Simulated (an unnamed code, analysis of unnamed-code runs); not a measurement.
# The vacancy V_Al in AlAs (F-43m) at charge −1, part 2 of 2

One charge state (−1) of a vacancy in AlAs (F-43m), run in a cell of 64 host atoms with 1 Al taken out.

unnamed code; plane-wave PAW DFT, PBE; relaxation and single points of a defect supercell at fixed charge in a uniform background.

So far: The starting structure; Relaxing the atoms, PBE.

### 3. Levels and charges at this geometry

Level of this step: plane-wave PAW DFT, PBE; single point of a charged defect supercell on the structure relaxed with PBE (unnamed code).

Defect states can disperse in a cell of this size, so the energy is taken again at a 2×2×2 shifted mesh, on the relaxed structure. This run also reports how far each state near the gap is spread, and the spin density at the nuclei.

The sampling is now a 2×2×2 shifted mesh.

qm1_M2.point/input.yaml reads:

```yaml
crystal:
  checkpoint: "../qm1_M2.relax_smeared.run"
  host: checkpoint
total_charge: -1
basis:
  ecutwfc: 420
  xc_grid: 2
hamiltonian:
  xc: pbe
kpoints:
  mp_grid: { grid: [2, 2, 2], shift: [0.5, 0.5, 0.5] }
magnetization:
  spin_polarized: true
  initial_magnetization: 2
  spin_locking: { lock_magnetization: hard }
scf:
  occupations: { method: fermi_dirac, width: 0.01 }
  max_iter: 60
output:
  forces: true
  eigenvalues: true
  charged_corrections:
    epsilon: 9.5
    static_epsilon: 11.56
    defect_position: [0.5, 0.5, 0.5]
  eigenstates: { localisation: true }
  populations: true
  efg: {}
  band_densities: [{ bands: [v1, v1] }, { bands: [c1, c1] }]
  write_density: true
  write_potential: true
  volumetric_format: npy
  elf: true
checkpoint:
  read: "../qm1_M2.relax_smeared.run"
  write: "../qm1_M2.point.run"
  compress: false
  write_wavefunctions: false
  write_every: 100000
```

On the command line:

```sh
dft run input.yaml --threads 4 --pin off --max-ram 14131MiB --backend cpu --events-out ev --progress --plain --runs-dir out
```

Numbers of over 12 decimals in the logs are rounded to 6 here.

The program printed:

```text
[...]
crystal.checkpoint: the structure is that of <dir>, a `relax` run, at its step 12: its result, under pbe at a charge of -1 e; 63 atoms read, 0 with a starting moment; crystal.structure_sha256 for this input is
[...]
Crystal: 63 atoms, lattice volume = 1503.393 Å³
Basis set: ecut = 420 eV, 29423 PW (Γ), exchange–correlation on 160×160×160 points (8 copies of the dense FFT grid, shifted against one another)
Bands: 351, of which v1, the nominal top of the filled ones, is band 287 counted from 1 (286 counted from 0)
Symmetry: 1 space group operations
[...]
k-points: 4 of 8 (time reversal used)
[...]
Stability of the state it starts from, as read at its close in the collinear treatment: not read negative (Ritz values of 1 − χ₀K, real part plus size of imaginary part, from 0.93 to 1.2, by its mixing steps under no symmetry); [...]
Starting moments: Σ|m| = 2 μB on 63 of 63 sites; this step starts from the density that it was given
[...]
iter 1 solved again at ethr=6.25e-5 eV; its pass at ethr=3.10e-3 eV (dr2=3.59e-1 eV) is discarded
[...]
SCF iter   9: F=-172080.040366 eV  HF=-172080.040366 eV  |F-HF|=1.39e-8  |Δ(HF+E_count)|=   8.56e-8  Δρ=3.91e-7 (↑3.91e-7 ↓3.78e-7)  dr2=1.08e-8  dr2_m=1.41e-10  M=2.000 μB ∫|m|=2.122 μB  ethr=1.74e-11  ⟨swp⟩=7.9  Hψ=14263  notcnv=0
SCF 1 converged in 9 iterations: F = -172080.040366 eV  dr2 = 1.08e-8
[...]
SCF converged after 9 iterations
[...]
Magnetization: 2.0000 μB (288.0000 up, 286.0000 down)
Absolute magnetization: 2.1074 μB (∫|ρ↑−ρ↓|, with the PAW one-centre terms)
[...]
Per-site moments (μB) at R_I (Å): [(0.000359103, 1.022014), (-0.000146785, 1.022400), (-0.000147003, 1.022488), [... 60 left out ...]
Free energy (F): -172080.040366 eV
[...]
Internal energy: -172080.040356 eV  (E = F + TS)
E sigma→0 (E₀):  -172080.040361 eV
Entropy (-TS):   -0.000010 eV (-0.000 meV/atom)
Fermi energy:    6.071104 (↑ 6.885653, ↓ 6.047204) eV
[...]
--- Forces (eV/Å), atoms counted from 1 ---
  atom   1  Al    -0.00229892     0.00270244     0.00287499
  atom   2  Al     0.00839135    -0.01588527    -0.01327148
  [... 5 atoms left out ...]
  atom   8  As     0.16170633     0.00489453    -0.15541020
  [... 22 atoms left out ...]
  atom  31  As     0.15840101    -0.15550363     0.03600376
  [... 2 atoms left out ...]
  atom  34  Al    -0.08656478    -0.00006193     0.01488172
  [... 11 atoms left out ...]
  atom  46  As    -0.03313396    -0.15623643    -0.15100815
  [... 3 atoms left out ...]
  atom  50  Al    -0.23159994    -0.05328910    -0.04870779
  atom  51  Al     0.04796759    -0.05257403     0.23392901
  [... 1 atom left out ...]
  atom  53  As    -0.01530016    -0.01991474     0.01352410
  [... 3 atoms left out ...]
  atom  57  Al    -0.11802957     0.00972532     0.01217780
  atom  58  Al    -0.01137630     0.01020917     0.11002177
  atom  59  Al     0.04798605     0.25965835    -0.04934895
  [... 4 atoms left out ...]
  max |Σ_I F_I| component: 3.87e-6 eV/Å
--- PAW observables at the nuclei: V_zz in 10²¹ V/m², potentials from the cell's mean, atoms counted from 1 ---
  [... 14 lines on atoms farther from the defect left out ...]
  atom   8  As V_zz =    +7.081391   η = 0.0198   by run symmetry: allowed
            electrostatic potential = -4512.889428 V   contact ρ = 235498.077164 e/Å³   contact ρ_s (e/Å³): all electrons +1.661824, valence +1.359761
  [... 44 lines on atoms farther from the defect left out ...]
  atom  31  As V_zz =    +7.382900   η = 0.0170   by run symmetry: allowed
[...]
atom  34  Al V_zz =    -0.739195   η = 0.5577   by run symmetry: allowed
[...]
atom  46  As V_zz =    +7.324450   η = 0.0144   by run symmetry: allowed
[...]
atom  50  Al V_zz =    -1.287315   η = 0.1678   by run symmetry: allowed
[...]
atom  51  Al V_zz =    -1.287952   η = 0.1744   by run symmetry: allowed
[...]
atom  53  As V_zz =    +3.927216   η = 0.0234   by run symmetry: allowed
[...]
atom  57  Al V_zz =    -0.695957   η = 0.7023   by run symmetry: allowed
[...]
atom  58  Al V_zz =    -0.701377   η = 0.6643   by run symmetry: allowed
[...]
atom  59  Al V_zz =    -1.296122   η = 0.2160   by run symmetry: allowed
[...]
--- Charged-cell corrections in eV (Makov–Payne, q = -1.000 e, ε = 9.500 of the electrons, 11.560 with the ions) ---
[...]
E_corr1          = +0.187706  (monopole, q²α_M/2εL)
  F Makov-Payne    = n/a  (the rows are of the electrons' constant alone; dft place-levels tells what screens the charge)
[...]
--- Band table (eV; the first three rows and the last of 8) ---
[...]
[... further k-points left out ...]
--- Löwdin populations: 63 sites ---
  site symbol       q [e]    m [muB]
     0     Al      2.6214    -0.0004
     1     Al      2.6208    -0.0020
  [... 5 atoms left out ...]
     7     As     15.2996     0.3771
  [... 22 atoms left out ...]
    30     As     15.2976     0.3963
  [... 2 atoms left out ...]
    33     Al      2.6347     0.0017
  [... 11 atoms left out ...]
    45     As     15.2979     0.3927
  [... 3 atoms left out ...]
    49     Al      2.6403     0.0059
    50     Al      2.6404     0.0058
  [... 1 atom left out ...]
    52     As     15.3179     0.2024
  [... 3 atoms left out ...]
    56     Al      2.6339     0.0010
    57     Al      2.6340     0.0012
    58     Al      2.6400     0.0060
  [... 4 atoms left out ...]
  spilling = 0.002924 (of n_electrons = 574.000000)
--- Band densities, each state counted as filled ---
  window                                       electrons  max residual (eV)  cut levels
  bands: [v1, v1]                    1.000000 + 1.000000             3.4e-4           0
  bands: [c1, c1]                    1.000000 + 1.000000             3.5e-4           0
```

Wall time 7.3 min (4 threads of Arm Neoverse V1, shared host); peak memory 9.3 GiB; 29 min of CPU time.

Under PBE at a 2×2×2 shifted mesh the largest force component on this structure is 0.26 eV/Å, so it isn't at rest in these settings.

States next to the filling edge at the first k-point, on the run's own zero (eigenstates.tsv). The participation number counts the atoms that a state is spread over, of 63; bands count from 0.

| spin | band | energy (eV) | occupation | participation | largest share on | share |
| --- | --- | --- | --- | --- | --- | --- |
| down | 280 | 5.278 | 1.00 | 37.2 | As22 | 0.06 |
| down | 281 | 5.280 | 1.00 | 36.7 | As13 | 0.06 |
| down | 282 | 5.386 | 1.00 | 45.7 | As40 | 0.04 |
| down | 283 | 5.612 | 1.00 | 43.9 | As60 | 0.05 |
| down | 284 | 5.623 | 1.00 | 42.9 | As62 | 0.05 |
| down | 285 | 5.918 | 1.00 | 4.2 | As8 | 0.47 |
| down | 286 | 6.156 | 0.00 | 10.8 | As53 | 0.19 |
| down | 287 | 6.337 | 0.00 | 6.7 | As31 | 0.27 |
| down | 288 | 7.788 | 0.00 | 57.9 | Al18 | 0.03 |
| down | 289 | 7.801 | 0.00 | 55.1 | Al1 | 0.03 |
| down | 290 | 7.827 | 0.00 | 57.2 | Al4 | 0.03 |
| up | 282 | 5.365 | 1.00 | 45.6 | As40 | 0.04 |
| up | 283 | 5.559 | 1.00 | 30.2 | As8 | 0.11 |
| up | 284 | 5.576 | 1.00 | 39.5 | As61 | 0.05 |
| up | 285 | 5.577 | 1.00 | 6.8 | As8 | 0.37 |
| up | 286 | 5.907 | 1.00 | 13.4 | As53 | 0.20 |
| up | 287 | 5.996 | 1.00 | 9.3 | As31 | 0.22 |
| up | 288 | 7.779 | 0.00 | 58.0 | Al18 | 0.02 |
| up | 289 | 7.791 | 0.00 | 55.6 | Al1 | 0.03 |
| up | 290 | 7.817 | 0.00 | 57.4 | Al4 | 0.03 |
| up | 291 | 8.030 | 0.00 | 55.4 | Al20 | 0.03 |
| up | 292 | 8.388 | 0.00 | 57.2 | Al57 | 0.03 |

Under PBE at the first k-point of a 2×2×2 shifted mesh, the highest filled state is spin up, spread over 9 of 63 atoms, and the lowest empty one, 0.16 eV above it, is spin down, spread over 11 of 63 atoms.

Valence electrons by atom (Löwdin), nearest atoms first, with the excess over far atoms of the same element, which can also hold differences between inequivalent host sites (the log counts sites from 0):

| atom | distance from the centre (Å) | electrons | excess |
| --- | --- | --- | --- |
| As53 | 2.23 | 15.318 | -0.024 |
| As8 | 2.46 | 15.300 | -0.042 |
| As46 | 2.47 | 15.298 | -0.044 |
| As31 | 2.48 | 15.298 | -0.044 |
| Al51 | 3.96 | 2.640 | 0.017 |
| Al50 | 3.96 | 2.640 | 0.017 |
| Al59 | 3.97 | 2.640 | 0.016 |
| Al58 | 4.00 | 2.634 | 0.010 |

The largest moments in the atoms' spheres: As31 0.17, As46 0.17, As8 0.16, As53 0.10, As30 0.02, As32 0.02 μB.

Contact couplings A = (2/3) μ0 ge μB gN μN ρs / (2S h), for each element's most abundant magnetic isotope:

| atom | isotope | distance from the centre (Å) | contact spin density (e/Å³) | A (MHz) |
| --- | --- | --- | --- | --- |
| As53 | 75As | 2.23 | 1.93 | 110.0 |
| As8 | 75As | 2.46 | 1.66 | 94.6 |
| As46 | 75As | 2.47 | 1.57 | 89.1 |
| As31 | 75As | 2.48 | 1.54 | 87.7 |
| Al27 | 27Al | 4.04 | -0.0496 | -4.3 |
| Al42 | 27Al | 4.03 | -0.0481 | -4.2 |
| Al28 | 27Al | 4.02 | -0.0469 | -4.0 |
| Al44 | 27Al | 4.01 | -0.0460 | -4.0 |
| Al57 | 27Al | 4.01 | -0.0453 | -3.9 |
| Al12 | 27Al | 4.04 | -0.0453 | -3.9 |

Spin density in the ac plane at fractional y = 0.500, through the centre, with atoms of Al within 0.45 Å of it.

Ten even steps from '_' (-0.12 × 1e-2 e/Å³) to '@' (1.51 × 1e-2 e/Å³), each cell a mean:
```
__......________________________________________________......__
......____________________________________________________......
....____........________________________________..........____..
______....::::..________________________________..::::::....____
______....::::..________________________________..::::::....____
______........______________________________________......______
____________________________..........__________________________
______________________..::--::::..::----..______________________
____________________..==####++----==**##++::____________________
__________________..--**@@@@**----++%%@@%%==..__________________
__________________..::++****==::..--++**++--..__________________
__________________....::----::____..::----::..__________________
__________________..::--====::..__..------....__________________
__________________..::++%%##++::::--**##++::..__________________
____________________::++%%%%**--::==**##++::____________________
______________________::==++==::..::----::..____________________
________________________................__....__________________
__________________________________________..____________________
______..........__________________________________........______
______....::::..________________________________....::....______
______....::::..________________________________..........______
....______......__________________________________....______....
........__________________________________________________......
____....________________________________________________......__
```
Columns run along a (11.5 Å), rows up along c (11.5 Å). Atoms in or near the plane, at fractional coordinates: Al at (0.00, 0.00), Al at (0.25, 0.25), Al at (0.00, 0.50), Al at (0.25, 0.75), Al at (0.50, 0.00), Al at (0.74, 0.26), Al at (0.75, 0.75).

Valence density in the ac plane at fractional y = 0.500, through the centre, with atoms of Al within 0.45 Å of it. It is the smooth field of the valence electrons, not physical close to the nuclei.

Ten even steps from '_' (0.02 e/Å³) to '@' (0.21 e/Å³), each cell a mean:
```
--++%%##==::________..--++%%##==--++%%##==::________..--++%%##==
##%%@@##++--::......::==**%%@@####%%@@##++--::......::==**%%@@%%
++****##**++==----==++**####**++++****##**++==------++**####**++
::::==++############%%##**==--::::::==++**######**######**==--::
__..::--**%%%%**++##@@##++::..____..::--**%%@@****%%@@##==::..__
____..::++##**--::==##**--..________..::++%%**--::==##**--..____
____..::++%%##----++%%##==::________..--++%%**--::++%%**--..____
....::==**%%@@%%##%%@@%%++--..____..::==**@@@@####%%@@##++--::..
--==++**####****++**####**==::......--++**##****++**####**++==--
####%%##**==--::::--==++==--::..__..::======--::::--==++########
++##@@##++::..______..::::::..______..::::::..____..::--**%%@@**
::==##**--..__________......________........________..::++##**::
--++%%##==::__________......______..::--::::..______..--++%%##--
##%%@@##++--::......::----::......::==****==::......::==##@@@@%%
++****##**++==----==++**++==::....--**%%@@##++==--==++########**
::::==++**##%%####%%%%##**==::....::==##@@@@@@####%%%%%%##++--::
__..::--**%%@@**++##@@##++::..____..::==##@@%%++++%%@@##++--..__
____..::==##**--::--####==..________..--++%%++::::==%%**--..____
____..::++%%##==--++%%##==::________..--**%%##==--++%%**--..____
....::==**%%@@%%##%%@@##++--::......--==##@@@@%%##%%%%**++--::..
--==++**####**++++****##**++==----==++**####**++++++******++==--
####%%##**==--::::::--++**##%%####%%%%%%##++--::::::--++**##%%##
++##@@##++::..______..--**%%@@**++%%@@##++--..______..--**%%%%**
::==##**--..________..::++##**::::==####==..________..::++##**::
```
Columns run along a (11.5 Å), rows up along c (11.5 Å). Atoms in or near the plane, at fractional coordinates: Al at (0.00, 0.00), Al at (0.25, 0.25), Al at (0.00, 0.50), Al at (0.25, 0.75), Al at (0.50, 0.00), Al at (0.74, 0.26), Al at (0.75, 0.75).

ELF in the ac plane at fractional y = 0.500, through the centre, with atoms of Al within 0.45 Å of it. It is the smooth field of the valence electrons, not physical close to the nuclei.

Ten even steps from '0' (0.01) to '9' (0.74), each cell a mean:
```
12664100001256411166410000125641
47986420013579853798642001357985
46787653246778754678765323677875
12468886578875321246788657887532
00246873258753100024687325875310
00024521204531000002452120453100
00125631116641000012563111563100
01357985479975200136898436986420
24677875468987410268987546787653
57887532135787410257764212467886
25885310002444200123321000246873
20453100000011000001100000024521
11664100001121100234321000125641
37986320013565201489863101357985
46787653247887311589986334678875
12467886579986301378998657987642
00246873148863100135796226985310
00024521203531000002451111553100
00124641115641000012574102653100
01357985479864200135799646875320
24677875467876532467887545777653
57887532124678865788764212468886
15885310001468731588531000246873
20453100000245212045310000024521
```
Columns run along a (11.5 Å), rows up along c (11.5 Å). Atoms in or near the plane, at fractional coordinates: Al at (0.00, 0.00), Al at (0.25, 0.25), Al at (0.00, 0.50), Al at (0.25, 0.75), Al at (0.50, 0.00), Al at (0.74, 0.26), Al at (0.75, 0.75).

From the caveats of place-levels on the PBE run of this state at a 2×2×2 shifted mesh, each cut to its opening words:

- charge −1 (2 μB): it parts from the run at its places by a charge that spreads by about 2.7 Å along one vector (2 Å or more is wide), by its potential at epsilon 9.5, taken for [...]
- charge −1 (2 μB): the host's ions (past the first shell or, of a walk that freed a part, those that it held) aren't shown at rest: they stand up to 0.139 Å off their sites, 2.90 [...]
- charge −1 (2 μB): its displacements don't fall off away from the defect: farther atoms stand 0.014 Å off the host's places

### 4. Outcome

```
charge                                                                 : −1
total moment                                                           : 2.00 μB, locked in the input
energy gained in the first finished relaxation of this state as set up : 0.88 eV, from the randomly displaced start
largest displacement from the ideal sites                              : 0.25 Å
atoms nearest to the centre                                            : As 2.23, As 2.46, As 2.47, As 2.48, Al 3.96, Al 3.96, Al 3.97, Al 4.00, Al 4.01, Al 4.01, Al 4.01, Al 4.01, Al 4.02 Å
correction by place-levels, image charge and alignment (PBE)           : 0.31 eV
highest filled state at the first k-point                              : spin up, spread over 9 of 63 atoms
lowest empty state at the first k-point                                : 0.16 eV above it, spin down, spread over 11 of 63 atoms
```

**Reading.** At charge −1 the cell relaxes by 0.88 eV from its start (a figure that depends in part on that start) in its first finished relaxation; after the last one (PBE) atoms stand up to 0.25 Å from the ideal sites; at the first k-point the highest filled state is spread over 9 of 63 atoms and the lowest empty one lies 0.16 eV above it. place-levels (PBE) holds charge −1 at 2 μB, and puts (0/−1) at 0.26 eV and (−1/−2) at 0.71 eV above the valence top, with a gap of 1.50 eV. The energy fell by 0.877 eV from the randomly displaced start; against the sites as typed, As53 ends farthest off, by 0.25 Å, once the mean shift is taken out. Against a neutral run at the same places, place-levels reads the difference in charge as wide (2.70 Å where it is widest against the cell, wide from 1.98 Å); the carrier so read can be that of either run. Keep in mind: PBE makes the gap too small and tends to spread out bound carriers; force components of up to 0.26 eV/Å remain in a run at the final settings.

[Logs are printed without paths, hosts, clocks, repeated set-up lines and the standing remarks that a program may print on its own settings, such as how far it seeks lower states.]

[Hosts, paths, dates, database ids (printed as entryN), source tags and the programs' standing remarks are cut or masked in the printed files.]

[A defect's name tells the site on which it was built; relaxed atoms can leave that site.]

[For some hosts the program warned that the k-mesh of the response run may be too coarse for force constants and the static dielectric constant; such warnings are not shown here.]
